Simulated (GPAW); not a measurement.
# How SnS2 (Berndtite-2T) absorbs and reflects light

Aim: the dielectric function of SnS2 (Berndtite-2T), and the optical constants that follow from it. The cell comes from an older database entry, whose edges can differ from later determinations, mostly by under a per cent.

Calculated with GPAW 26.7.0; DFT, LDA, plane-wave PAW (GPAW data sets), scalar-relativistic, RPA, optical limit.

Most raw output is cut from this account.

The database entry behind the starting cell differs from later determinations by our own check (c about 0.5 % short), so it need not match the best structure at ambient conditions.

### Step 1. The structure

The structure is trigonal, space group P-3m1 (No. 164). Conventional cell: a = 3.639 Å, b = 3.639 Å, c = 5.868 Å, α = 90.00°, β = 90.00°, γ = 120.00°. Nearest to Sn lie 6 S at 2.56 Å. Nearest to S lie 3 Sn at 2.56 Å. Farther neighbours and most contacts between anions are not listed.

### Step 2. Ground state

The self-consistent density comes first; it also tells whether there is a gap, which decides the occupations and the need for a Drude term.

This step: DFT, LDA, plane-wave PAW (GPAW data sets), scalar-relativistic, ground state (GPAW 26.7.0).

Contents of gs.py:

```python
from ase import Atoms
from ase.dft.bandgap import bandgap
from gpaw import GPAW, PW, FermiDirac

atoms = Atoms(['Sn', 'S', 'S'],
              cell=[[3.639000000016, 0.000000000000, 0.000000000000],
                    [-1.819500000008, 3.151466444386, 0.000000000000],
                    [0.000000000000, 0.000000000000, 5.868000000000]],
              scaled_positions=[[0.000000000000, 0.000000000000, 0.000000000000],
                                [0.666666666667, 0.333333333333, 0.750000000000],
                                [0.333333333333, 0.666666666667, 0.250000000000]],
              pbc=[True, True, True])
atoms.calc = GPAW(mode=PW(450), xc='LDA', kpts={'size': (9, 9, 4), 'gamma': True},
                  occupations=FermiDirac(0.05), maxiter=150, txt='gs.txt')
print('energy (eV)', atoms.get_potential_energy())
print('Fermi level (eV)', atoms.calc.get_fermi_level())
print('valence electrons', atoms.calc.get_number_of_electrons())
print('gap (eV)', bandgap(atoms.calc, output=None)[0])
print('direct gap (eV)', bandgap(atoms.calc, direct=True, output=None)[0])
atoms.calc.write('gs.gpw')
```

Run with:

```sh
$ OMP_NUM_THREADS=1 python gs.py
```

Wall time 20 s (1 thread of Arm Neoverse V1, shared host); peak memory 0.16 GiB.

This step gave:

| Property | Result |
| --- | --- |
| energy | -15.25 eV |
| Fermi energy | 5.216 eV |
| gap on the k-mesh | 1.266 eV |
| direct gap on the mesh | 1.730 eV |
| electrons | 26 |

There is a gap, 1.27 eV on this mesh (points off the mesh can give less), so no carriers' term is needed.

### Step 3. Bands for the response

The response needs many more empty bands than the density does.

This step: DFT, LDA, plane-wave PAW (GPAW data sets), scalar-relativistic, bands at fixed density (GPAW 26.7.0).

Contents of nscf.py:

```python
from ase.dft.bandgap import bandgap
from gpaw import GPAW, FermiDirac

calc = GPAW('gs.gpw').fixed_density(kpts={'size': (12, 12, 12), 'gamma': True}, nbands=52, convergence={'bands': 46},
                                    occupations=FermiDirac(0.001), txt='nscf.txt')
print('gap (eV)', bandgap(calc, output=None)[0])
print('direct gap (eV)', bandgap(calc, direct=True, output=None)[0])
print('top band over the Fermi level (eV)', min(calc.get_eigenvalues(kpt=k)[45] for k in range(len(calc.get_ibz_k_points()))) - calc.get_fermi_level())
calc.write('full.gpw', mode='all')
```

Run with:

```sh
$ OMP_NUM_THREADS=1 python nscf.py
```

The job ended after 5.7 min (1 thread; peak memory 0.45 GiB).

Numbers from this step:

| Item | Value |
| --- | --- |
| gap on the k-mesh | 1.239 eV |

### Step 4. Dielectric function, RPA

Transitions between filled and empty bands, summed over the zone, give the optical response, so mesh, band count and broadening shape it.

The induced potential is part of this response.

This step: DFT, LDA, plane-wave PAW (GPAW data sets), scalar-relativistic, RPA, optical limit (GPAW 26.7.0).

Contents of df.py:

```python
from gpaw.response.df import DielectricFunction

df = DielectricFunction('full.gpw', frequencies={'type': 'nonlinear', 'domega0': 0.03, 'omega2': 8},
                        ecut=50,
                        eta=0.2,
                        nbands=46,
                        txt='df.txt')
for direction in ['x', 'z']:
    df.get_dielectric_function(xc='RPA', direction=direction, filename=f'df_{direction}.csv')
```

Run with:

```sh
$ OMP_NUM_THREADS=1 python df.py
```

It took 47 s on 1 thread; peak memory 0.31 GiB.

This step gave:

| Quantity | Value |
| --- | --- |
| electronic dielectric constant ε∞, mean over x, y and z (by symmetry where fewer were run) | 7.888 |
| main peak of Im epsilon, first axis | 4.663 eV |
| centre of weight of the strongest loss peak in the window | 18.59 eV |

Values under the direct gap are tails of Lorentzian lines. Im ε against photon energy; read off at these points:

| photon energy (eV) | E ∥ x | E ∥ z |
| --- | --- | --- |
| 0.00 | 0 | 0 |
| 0.50 | 0.0930 | 0.0953 |
| 1.00 | 0.224 | 0.255 |
| 1.50 | 0.548 | 0.770 |
| 2.00 | 1.80 | 4.14 |
| 2.43 | 3.48 | 5.48 |
| 2.50 | 3.67 | 5.43 |
| 3.00 | 4.50 | 3.43 |
| 3.50 | 6.41 | 1.90 |
| 4.00 | 10.5 | 1.31 |
| 4.50 | 12.2 | 1.70 |
| 4.65 | 13.2 | 2.10 |
| 5.00 | 11.5 | 3.18 |
| 5.32 | 13.1 | 4.58 |
| 5.50 | 12.0 | 5.17 |
| 6.00 | 7.97 | 5.04 |
| 6.50 | 7.51 | 4.83 |
| 7.00 | 6.21 | 4.54 |
| 7.50 | 4.72 | 4.19 |
| 8.00 | 3.27 | 3.81 |
| 8.50 | 3.33 | 3.36 |
| 9.00 | 3.55 | 4.62 |
| 9.50 | 3.06 | 5.80 |
| 10.00 | 2.49 | 5.46 |
| 10.50 | 2.16 | 4.47 |
| 11.00 | 1.83 | 3.89 |
| 11.50 | 1.63 | 3.63 |
| 12.00 | 1.33 | 3.16 |
| 12.50 | 1.17 | 2.53 |
| 13.00 | 1.05 | 1.82 |
| 13.50 | 0.990 | 1.56 |
| 14.00 | 0.915 | 1.20 |
| 14.50 | 0.927 | 1.01 |
| 15.00 | 0.785 | 0.890 |
| 15.50 | 0.679 | 0.792 |
| 16.00 | 0.588 | 0.712 |
| 16.50 | 0.512 | 0.634 |
| 17.00 | 0.474 | 0.616 |
| 17.50 | 0.413 | 0.569 |
| 18.00 | 0.384 | 0.489 |
| 18.50 | 0.368 | 0.410 |
| 19.00 | 0.357 | 0.344 |
| 19.50 | 0.363 | 0.311 |
| 20.00 | 0.350 | 0.307 |
| 20.50 | 0.349 | 0.264 |
| 21.00 | 0.294 | 0.222 |
| 21.50 | 0.272 | 0.205 |
| 22.00 | 0.245 | 0.217 |
| 22.50 | 0.203 | 0.190 |
| 23.00 | 0.199 | 0.187 |
| 23.50 | 0.189 | 0.181 |
| 24.00 | 0.186 | 0.175 |
| 24.50 | 0.194 | 0.184 |

Table of Re ε by photon energy:

| photon energy (eV) | E ∥ x | E ∥ z |
| --- | --- | --- |
| 0.0 | 8.61 | 6.45 |
| 0.5 | 8.72 | 6.56 |
| 1.0 | 9.09 | 6.95 |
| 1.5 | 9.90 | 7.94 |
| 2.0 | 10.9 | 8.89 |
| 2.5 | 10.9 | 5.06 |
| 3.0 | 10.7 | 2.89 |
| 3.5 | 12.0 | 3.44 |
| 4.0 | 9.48 | 4.30 |
| 4.5 | 7.67 | 5.64 |
| 5.0 | 3.42 | 6.19 |
| 5.5 | -0.706 | 5.32 |
| 6.0 | -1.21 | 3.61 |
| 6.5 | -1.48 | 2.84 |
| 7.0 | -2.48 | 2.31 |
| 7.5 | -2.52 | 2.35 |
| 8.0 | -1.86 | 1.75 |
| 8.5 | -0.921 | 2.25 |
| 9.0 | -1.35 | 3.17 |
| 9.5 | -1.51 | 1.61 |
| 10.0 | -1.43 | 0.00217 |
| 10.5 | -1.36 | -0.589 |
| 11.0 | -1.21 | -0.804 |
| 11.5 | -1.11 | -0.861 |
| 12.0 | -1.03 | -1.32 |
| 12.5 | -0.749 | -1.61 |
| 13.0 | -0.647 | -1.46 |
| 13.5 | -0.461 | -1.15 |
| 14.0 | -0.424 | -1.06 |
| 14.5 | -0.370 | -0.837 |
| 15.0 | -0.370 | -0.592 |
| 15.5 | -0.302 | -0.537 |
| 16.0 | -0.230 | -0.380 |
| 16.5 | -0.129 | -0.288 |
| 17.0 | -0.0710 | -0.191 |
| 17.5 | 0.00762 | -0.178 |
| 18.0 | 0.0882 | -0.127 |
| 18.5 | 0.142 | -0.0630 |
| 19.0 | 0.207 | 0.0133 |
| 19.5 | 0.234 | 0.0966 |
| 20.0 | 0.281 | 0.152 |
| 20.5 | 0.259 | 0.184 |
| 21.0 | 0.283 | 0.249 |
| 21.5 | 0.320 | 0.311 |
| 22.0 | 0.343 | 0.359 |
| 22.5 | 0.384 | 0.391 |
| 23.0 | 0.436 | 0.437 |
| 23.5 | 0.471 | 0.477 |
| 24.0 | 0.505 | 0.512 |
| 24.5 | 0.544 | 0.564 |

Values under the direct gap are tails of Lorentzian lines. Im ε, E ∥ x against photon energy; read off at these points:

| photon energy (eV) | without local fields | with local fields |
| --- | --- | --- |
| 0.0 | 0 | 0 |
| 1.0 | 0.253 | 0.224 |
| 2.0 | 1.93 | 1.80 |
| 3.0 | 5.27 | 4.50 |
| 4.0 | 12.8 | 10.5 |
| 4.6 | 15.1 | 13.0 |
| 4.7 | 14.9 | 13.1 |
| 5.0 | 13.2 | 11.5 |
| 5.3 | 15.3 | 13.0 |
| 6.0 | 9.56 | 7.97 |
| 7.0 | 6.03 | 6.21 |
| 8.0 | 3.68 | 3.27 |
| 8.8 | 4.92 | 3.72 |
| 9.0 | 4.36 | 3.55 |
| 10.0 | 2.76 | 2.49 |
| 11.0 | 1.92 | 1.83 |
| 12.0 | 1.29 | 1.33 |
| 13.0 | 1.09 | 1.05 |
| 14.0 | 0.831 | 0.915 |
| 15.0 | 0.568 | 0.785 |
| 16.0 | 0.427 | 0.588 |
| 17.0 | 0.349 | 0.474 |
| 18.0 | 0.279 | 0.384 |
| 19.0 | 0.218 | 0.357 |
| 20.0 | 0.184 | 0.350 |
| 21.0 | 0.131 | 0.294 |
| 22.0 | 0.100 | 0.245 |
| 23.0 | 0.104 | 0.199 |
| 24.0 | 0.0792 | 0.186 |

Values under the direct gap are tails of Lorentzian lines. The loss function −Im 1/ε at q → 0 by energy loss; read off at these points:

| energy loss (eV) | E ∥ x | E ∥ z |
| --- | --- | --- |
| 0.0 | 0 | 0 |
| 1.0 | 0.00271 | 0.00527 |
| 2.0 | 0.0149 | 0.0430 |
| 3.0 | 0.0334 | 0.171 |
| 4.0 | 0.0525 | 0.0647 |
| 5.0 | 0.0799 | 0.0656 |
| 6.0 | 0.123 | 0.131 |
| 7.0 | 0.139 | 0.175 |
| 8.0 | 0.231 | 0.217 |
| 9.0 | 0.246 | 0.147 |
| 10.0 | 0.302 | 0.183 |
| 11.0 | 0.380 | 0.247 |
| 12.0 | 0.469 | 0.270 |
| 13.0 | 0.690 | 0.335 |
| 14.0 | 0.900 | 0.469 |
| 15.0 | 1.04 | 0.779 |
| 16.0 | 1.48 | 1.09 |
| 17.0 | 2.06 | 1.48 |
| 17.8 | 2.51 | 1.80 |
| 18.0 | 2.47 | 1.92 |
| 19.0 | 2.10 | 2.90 |
| 19.2 | 2.00 | 3.00 |
| 20.0 | 1.74 | 2.62 |
| 21.0 | 1.76 | 2.00 |
| 22.0 | 1.38 | 1.23 |
| 23.0 | 0.867 | 0.826 |
| 24.0 | 0.642 | 0.599 |

Reflectivity at normal incidence against photon energy; read off at these points:

| photon energy (eV) | E ∥ x (%) | E ∥ z (%) |
| --- | --- | --- |
| 0.0 | 24.2 | 18.9 |
| 1.0 | 25.2 | 20.3 |
| 2.0 | 29.0 | 27.7 |
| 3.0 | 30.8 | 17.6 |
| 4.0 | 37.6 | 13.4 |
| 5.0 | 40.1 | 21.6 |
| 5.5 | 46.5 | 25.0 |
| 6.0 | 42.0 | 23.8 |
| 7.0 | 45.2 | 22.6 |
| 7.6 | 45.5 | 21.8 |
| 8.0 | 41.9 | 20.2 |
| 9.0 | 36.9 | 22.4 |
| 10.0 | 39.1 | 32.3 |
| 11.0 | 39.0 | 32.8 |
| 12.0 | 40.4 | 36.6 |
| 13.0 | 34.7 | 43.1 |
| 14.0 | 30.0 | 42.9 |
| 15.0 | 30.3 | 35.9 |
| 16.0 | 29.1 | 32.3 |
| 17.0 | 24.2 | 26.6 |
| 18.0 | 17.3 | 26.7 |
| 19.0 | 11.9 | 22.8 |
| 20.0 | 9.06 | 14.9 |
| 21.0 | 8.98 | 10.6 |
| 22.0 | 6.95 | 6.44 |
| 23.0 | 4.46 | 4.40 |
| 24.0 | 3.14 | 3.01 |

At chosen wavelengths:

| wavelength (nm) | n x | k x | R (%) x | 1/α x | n z | k z | R (%) z | 1/α z |
| --- | --- | --- | --- | --- | --- | --- | --- | --- |
| 1550 | 2.98 | 0.027 | 24.8 | 4.5 µm | 2.60 | 0.034 | 19.7 | 3.6 µm |
| 800 | 3.17 | 0.097 | 27.1 | 654 nm | 2.85 | 0.156 | 23.2 | 407 nm |
| 633 | 3.30 | 0.254 | 28.8 | 199 nm | 3.07 | 0.596 | 27.5 | 84 nm |
| 532 | 3.37 | 0.451 | 30.2 | 94 nm | 2.69 | 1.003 | 26.4 | 42 nm |
| 405 | 3.36 | 0.682 | 31.0 | 47 nm | 1.90 | 0.825 | 16.4 | 39 nm |
| 365 | 3.50 | 0.823 | 33.1 | 35 nm | 1.89 | 0.559 | 12.7 | 52 nm |
| 308 | 3.42 | 1.545 | 37.6 | 16 nm | 2.11 | 0.305 | 13.6 | 80 nm |

Below the direct gap, k and the depth come from the tails of the Lorentzian lines, not from transitions.

Rows near the edge hang on the gap, which this functional as a rule makes too small, and phonon-assisted absorption is left out.

### Step 5. Summary of results

| Quantity | Value |
| --- | --- |
| electronic dielectric constant ε∞, mean over x, y and z (by symmetry where fewer were run) (RPA) | 7.89 |
| main peak of Im epsilon, first axis | 4.66 eV |
| centre of weight of the strongest loss peak in the window, first axis | 18.6 eV |

At this level (LDA, RPA) SnS2 has a mean ε∞ = 7.89 and n = 2.98 at 1550 nm (E ∥ x), and Im ε peaks at 4.7 eV (E ∥ x). On the mesh the gap is 1.24 eV and the least direct gap 1.73 eV, so on this mesh the band edges lie at different points. Local fields change the static value along x from 9.66 to 8.61 (-11 %). Distinct maxima of Im ε, read by a parabola through the highest points, lie at 4.66 eV (13), 5.34 eV (13) and 8.84 eV (3.7) for E ∥ x. The static values by axis are 8.61 (x), 6.45 (z). Excitons and phonon-assisted transitions are missing; LDA gaps are as a rule too small, which pulls the onset down and ε∞ up. Spin-orbit coupling is left out although heavy atoms are present. The sum runs over mesh points, so small or evenly spaced maxima can still be ripples of the mesh.

[Machine, clock and banner lines and Python warnings are left out of the logs.]

[Logs are printed without paths, hosts, clocks, repeated set-up lines and the standing remarks that a program may print on its own settings, such as how far it seeks lower states.]

[Hosts, paths, dates, database ids (printed as entryN), source tags and the programs' standing remarks are cut or masked in the printed files.]
